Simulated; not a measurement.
# SrGe2N2 (model structure): what the settings do to the optical spectrum

How far do the settings move the optical read-outs of SrGe2N2 (model structure)? The structure is a model built here, which may or may not match a known phase.

Program: an electronic-structure code. Level of theory: DFT, PBE, plane-wave PAW, default files, scalar-relativistic, independent-particle optical response without local fields. Results are calculated unless marked as measured.

This is a report of a sequence of runs, with most program output left out.

## Step 1: The starting structure

The cell holds 5 atoms: 1 Sr, 2 Ge and 2 N. Cell: a = 3.316 Å, b = 3.316 Å, c = 34.551 Å, α = 90.0°, β = 90.0°, γ = 120.0°. All Pb replaced by Ge in a single layer of SrPb2N2. Vacuum lies along c. The height across the vacuum is the one that the program set for its solve, not the one typed.

## Step 2: Relaxation

Spectra hang on bond lengths, so the cell is first brought to its minimum.

This step: DFT, PBE, plane-wave PAW, default files, scalar-relativistic, relaxation.

input.yaml

```yaml
crystal:
  lattice:
    - [3.31588164, 0.0, 0.0]
    - [-1.65794083, 2.87163774, 0.0]
    - [0.0, 0.0, 21.80736046]
  atoms:
    - { symbol: Sr, position: [0.66666667, 0.33333333, 0.5] }
    - { symbol: Ge, position: [0.0, 0.0, 0.37675559] }
    - { symbol: Ge, position: [0.33333333, 0.66666667, 0.62324441] }
    - { symbol: "N", position: [0.0, 0.0, 0.5693764] }
    - { symbol: "N", position: [0.33333333, 0.66666667, 0.4306236] }
  periodic: [true, true, false]
kpoints:
  mp_grid: { grid: [9, 9, 1] }
scf:
  occupations: { method: fermi_dirac, width: 0.05 }
hamiltonian:
  xc: pbe
  pseudopotentials: { kind: paw }
output:
  forces: true
  stress: true
relax:
  f_tol: 0.02
  max_steps: 50
  cell: {}
```

Launch:

```bash
dft run input.yaml --threads 4 --pin off --max-ram 8192MiB --backend cpu --events-out ev --progress --plain --runs-dir out
```

Run time: 12 s. Hardware: 4 threads of Arm Neoverse V2, shared host; peak memory 0.68 GiB; 44 s of CPU time.

With the open boundary the program solves in a cell lengthened to 34.6 Å along the normal; volumes below are of that cell.

The steps of the relaxation:

```
step  energy less that of the first step (eV)  largest force component (eV/Å)  volume (Å³)
   1                                   0.0000                          2.0604       328.99
   2                                  -0.3626                          0.2277       332.67
   3                                  -0.3427                          0.7613       318.99
   4                                  -0.3944                          0.0769       321.96
   5                                  -0.3946                          0.0177       322.90
   6                                  -0.3947                          0.0007       322.77
  7*                                  -0.3927                          0.0007       322.77
```

Relaxation steps marked * repeat the geometry before them on a plane-wave basis chosen anew for their cell, so energy and pressure can jump there. Relaxation step 3 was tried and not accepted.

Forces are held to the 12 operations that the run works with; a distortion that breaks them can't arise in this run.

```
cell as run  before  after  change
      a (Å)   3.316  3.284  -1.0 %
      b (Å)   3.316  3.284  -1.0 %
```

The atoms that moved most (Å, along periodic axes as changes of fractional coordinates times the final cell, across vacuum about the mean position):

```
atom     dx     dy      dz  length
  N4  0.000  0.000   0.231   0.231
  N5  0.000  0.000  -0.231   0.231
 Ge2  0.000  0.000  -0.141   0.141
 Ge3  0.000  0.000   0.141   0.141
```

The relaxed structure:

```cif
data_structure
_symmetry_space_group_name_H-M 'P 1'
_symmetry_Int_Tables_number 1
_cell_length_a 3.2844
_cell_length_b 3.2844
_cell_length_c 34.5505
_cell_angle_alpha 90.000
_cell_angle_beta 90.000
_cell_angle_gamma 120.000
_cell_volume 322.77
loop_
_atom_site_label
_atom_site_type_symbol
_atom_site_fract_x
_atom_site_fract_y
_atom_site_fract_z
_atom_site_occupancy
Sr1 Sr 0.66667 0.33333 0.31559 1
Ge2 Ge 0.00000 0.00000 0.23372 1
Ge3 Ge 0.33333 0.66667 0.39746 1
N4 N 0.00000 0.00000 0.36606 1
N5 N 0.33333 0.66667 0.26511 1
```

The relaxation ends with a largest force component of 6.9e-4 eV/Å.

## Step 3: Spectrum

The spectrum is a sum over vertical transitions between filled and empty bands at the fixed density, so many empty bands are needed.

This step: DFT, PBE, plane-wave PAW, default files, scalar-relativistic, independent-particle optical response without local fields.

input.yaml

```yaml
crystal:
  lattice:
    - [3.2843628751, 5.7e-09, 0.0]
    - [-1.6421814425, 2.8443416822, 0.0]
    - [0.0, 0.0, 20.66]
  atoms:
    - { symbol: Sr, position: [0.6666666667, 0.3333333333, 0.5] }
    - { symbol: Ge, position: [0.0, 0.0, 0.363083812] }
    - { symbol: Ge, position: [0.3333333333, 0.6666666667, 0.636916188] }
    - { symbol: "N", position: [0.0, 0.0, 0.584407828] }
    - { symbol: "N", position: [0.3333333333, 0.6666666667, 0.415592172] }
kpoints:
  mp_grid: { grid: [9, 9, 1] }
scf:
  occupations: { method: fixed }
hamiltonian:
  xc: pbe
  pseudopotentials: { kind: paw }
output:
  optics:
    e_range: [0, 15]
    de: 0.05
    sigma: 0.15
    nscf_kmesh: { grid: [15, 15, 1] }
    bands: { spectra_wanted_up_to: 15 }
```

The job ended after 23 s (4 threads; peak memory 1.2 GiB; 87 s of CPU time).

Read-outs, printed or worked out from the files:

- static polarisability along x: 6.021 Å
- onset (0.5 % absorbance, or the direct gap if higher): 2.523 eV
- strongest absorbance peak: 4.962 eV
- peak absorbance: 26.11 %
- least direct gap on the mesh: 1.952 eV
- bands summed: 72
- spectra valid up to: 21.57 eV
- program's estimate of the k-sum error in Im epsilon: 0.09 %
- electrons in the f-sum: 23.95

The absorbance of the free sheet, E ∥ x or y has structure finer than the step of the table below, so its rows give means over 0.5 eV, whole bins alone (the curve runs from 0 to 15 eV). Peaks (eV: height): 3.85: 22.3, 4.95: 26.1, 5.80: 25.2, 6.60: 23.7.

Table of absorbance of the free sheet, E ∥ x or y by photon energy; means over each step:

photon energy (eV), absorbance of the free sheet, E ∥ x or y (%) and a bar:
```
      1.5        0.0 
      2.0        0.1 
      2.5        0.9 #
      3.0        9.2 ###########
      3.5       19.9 #########################
      4.0       20.5 #########################
      4.5       17.5 ######################
      5.0       24.2 ##############################
      5.5       22.9 ############################
      6.0       20.7 ##########################
      6.5       19.7 ########################
      7.0       15.4 ###################
      7.5       14.5 ##################
      8.0       11.3 ##############
      8.5        9.7 ############
      9.0        8.6 ###########
      9.5        9.8 ############
     10.0        8.7 ###########
     10.5        5.7 #######
     11.0        4.3 #####
     11.5        4.6 ######
     12.0        5.0 ######
     12.5        4.9 ######
     13.0        5.4 #######
     13.5        4.2 #####
     14.0        4.6 ######
     14.5        4.1 #####
```

## Step 4: Spin-orbit coupling

Spin-orbit coupling splits p, d and f bands, most on heavy atoms, and doubles the states to solve for.

This step: DFT, PBE, plane-wave PAW, default files, with spin-orbit coupling, independent-particle optical response without local fields.

input.yaml: that of step 3 with these lines changed.

```diff
@@ -17,3 +17,6 @@
   xc: pbe
-  pseudopotentials: { kind: paw }
+  pseudopotentials: { kind: paw_fr }
+magnetization:
+  noncollinear: true
+  spin_orbit: true
 output:
```

The job ended after 3.9 min (4 threads; peak memory 2.2 GiB; 14 min of CPU time).

Numbers from this step:

| Item | Value |
| --- | --- |
| static polarisability along x | 6.023 Å |
| onset (0.5 % absorbance, or the direct gap if higher) | 2.519 eV |
| strongest absorbance peak | 4.961 eV |
| peak absorbance | 26.13 % |
| least direct gap on the mesh | 1.949 eV |
| bands summed | 142 |
| spectra valid up to | 21.47 eV |
| electrons in the f-sum | 23.86 |

The absorbance of the free sheet has structure finer than the step of the table below, so its rows give means over 0.5 eV, whole bins alone (the curve runs from 0 to 15 eV). Peaks (eV: height): base run 3.85: 22.3, 4.95: 26.1, 5.80: 25.2, 6.60: 23.7; spin-orbit coupling 3.85: 22.3, 4.95: 26.1, 5.80: 25.2, 6.60: 23.7.

The runs together. Absorbance of the free sheet against photon energy; means over each step:

```
photon energy (eV)  base run (%)  spin-orbit coupling (%)
               1.5       0.00105                  0.00112
               2.0         0.139                    0.147
               2.5         0.887                    0.909
               3.0          9.24                     9.27
               3.5          19.9                     19.9
               4.0          20.5                     20.5
               4.5          17.5                     17.6
               5.0          24.2                     24.2
               5.5          22.9                     22.9
               6.0          20.7                     20.7
               6.5          19.7                     19.6
               7.0          15.4                     15.4
               7.5          14.5                     14.5
               8.0          11.3                     11.3
               8.5          9.71                     9.68
               9.0          8.62                     8.66
               9.5          9.80                     9.82
              10.0          8.72                     8.72
              10.5          5.70                     5.69
              11.0          4.32                     4.33
              11.5          4.63                     4.63
              12.0          5.02                     5.02
              12.5          4.95                     4.95
              13.0          5.38                     5.38
              13.5          4.18                     4.19
              14.0          4.63                     4.63
              14.5          4.14                     4.14
```

The static polarisability stays at 6.02 Å, the least direct gap stays at 1.95 eV, the onset stays at 2.52 eV and the strongest peak stays at 4.96 eV, at 10 times the base run's time.

## Step 5: Coarser mesh, 6×6×1

A change of the response mesh tests the sum over the zone.

This step: DFT, PBE, plane-wave PAW, default files, scalar-relativistic, independent-particle optical response without local fields.

input.yaml: that of step 4 with these lines changed.

```diff
@@ -17,6 +17,3 @@
   xc: pbe
-  pseudopotentials: { kind: paw_fr }
-magnetization:
-  noncollinear: true
-  spin_orbit: true
+  pseudopotentials: { kind: paw }
 output:
@@ -26,3 +23,3 @@
     sigma: 0.15
-    nscf_kmesh: { grid: [15, 15, 1] }
+    nscf_kmesh: { grid: [6, 6, 1] }
     bands: { spectra_wanted_up_to: 15 }
```

Wall time 8.8 s (4 threads); peak memory 0.82 GiB; 33 s of CPU time.

Read-outs, printed or worked out from the files:

```
static polarisability along x                         : 6.019 Å
onset (0.5 % absorbance, or the direct gap if higher) : 2.523 eV
strongest absorbance peak                             : 4.962 eV
peak absorbance                                       : 26.11 %
least direct gap on the mesh                          : 1.934 eV
bands summed                                          : 72
spectra valid up to                                   : 21.56 eV
program's estimate of the k-sum error in Im epsilon   : 0.14 %
electrons in the f-sum                                : 23.96
```

The absorbance of the free sheet has structure finer than the step of the table below, so its rows give means over 0.5 eV, whole bins alone (the curve runs from 0 to 15 eV). Peaks (eV: height): base run 3.85: 22.3, 4.95: 26.1, 5.80: 25.2, 6.60: 23.7; coarser mesh, 6×6×1 3.85: 22.3, 4.95: 26.1, 5.80: 25.2, 6.60: 23.7.

The runs together. The absorbance of the free sheet by photon energy; means over each step:

```
photon energy (eV)  base run (%)  coarser mesh, 6×6×1 (%)
               1.5       0.00105                  0.00105
               2.0         0.139                    0.139
               2.5         0.887                    0.888
               3.0          9.24                     9.23
               3.5          19.9                     19.9
               4.0          20.5                     20.5
               4.5          17.5                     17.5
               5.0          24.2                     24.2
               5.5          22.9                     22.9
               6.0          20.7                     20.8
               6.5          19.7                     19.6
               7.0          15.4                     15.5
               7.5          14.5                     14.5
               8.0          11.3                     11.3
               8.5          9.71                     9.71
               9.0          8.62                     8.62
               9.5          9.80                     9.80
              10.0          8.72                     8.72
              10.5          5.70                     5.70
              11.0          4.32                     4.32
              11.5          4.63                     4.63
              12.0          5.02                     5.02
              12.5          4.95                     4.95
              13.0          5.38                     5.37
              13.5          4.18                     4.18
              14.0          4.63                     4.63
              14.5          4.14                     4.14
```

The static polarisability stays at 6.02 Å, the least direct gap goes from 1.95 to 1.93 eV, the onset stays at 2.52 eV and the strongest peak stays at 4.96 eV, in 39 % of the base run's time.

## Step 6: One more variant

In this try the input is made faulty on purpose, to show what that does.

input.yaml: that of step 5 with these lines changed.

```diff
@@ -15,2 +15,3 @@
   occupations: { method: fixed }
+  max_iter: 60
 hamiltonian:
@@ -20,6 +21,6 @@
   optics:
-    e_range: [0, 15]
+    e_range: [-5, 10]
     de: 0.05
     sigma: 0.15
-    nscf_kmesh: { grid: [6, 6, 1] }
+    nscf_kmesh: { grid: [15, 15, 1] }
     bands: { spectra_wanted_up_to: 15 }
```

Run time: 0.04 s. Hardware: 4 threads; peak memory 0.078 GiB.

The run ended with an error.

The program's message: “Error: invalid value for `output.optics.e_range`: [-5, 10] eV must have 0 ≤ e_min (photon energies)”

The change that led to it: output.optics.e_range = [-5, 10].

The cure is to go back to the base run's input.

## Step 7: Open boundary along the normal

A sheet's results per area should not hang on the cell's height; this step tests that.

input.yaml: that of step 6 with these lines changed.

```diff
@@ -11,2 +11,3 @@
     - { symbol: "N", position: [0.3333333333, 0.6666666667, 0.415592172] }
+  periodic: [true, true, false]
 kpoints:
@@ -15,3 +16,2 @@
   occupations: { method: fixed }
-  max_iter: 60
 hamiltonian:
@@ -21,3 +21,3 @@
   optics:
-    e_range: [-5, 10]
+    e_range: [0, 15]
     de: 0.05
```

Wall time 41 s (4 threads); peak memory 1.3 GiB; 2.6 min of CPU time.

This step gave:

```
static polarisability along x                       : 6.021 Å
least direct gap on the mesh                        : 1.952 eV
bands summed                                        : 88
spectra valid up to                                 : 22.46 eV
program's estimate of the k-sum error in Im epsilon : 0.09 %
electrons in the f-sum                              : 24.16
```

[end of part 1 of 2]

[Logs are printed without paths, hosts, clocks, repeated set-up lines and the standing remarks that a program may print on its own settings, such as how far it seeks lower states.]

[Hosts, paths, dates, database ids (printed as entryN), source tags and the programs' standing remarks are cut or masked in the printed files.]
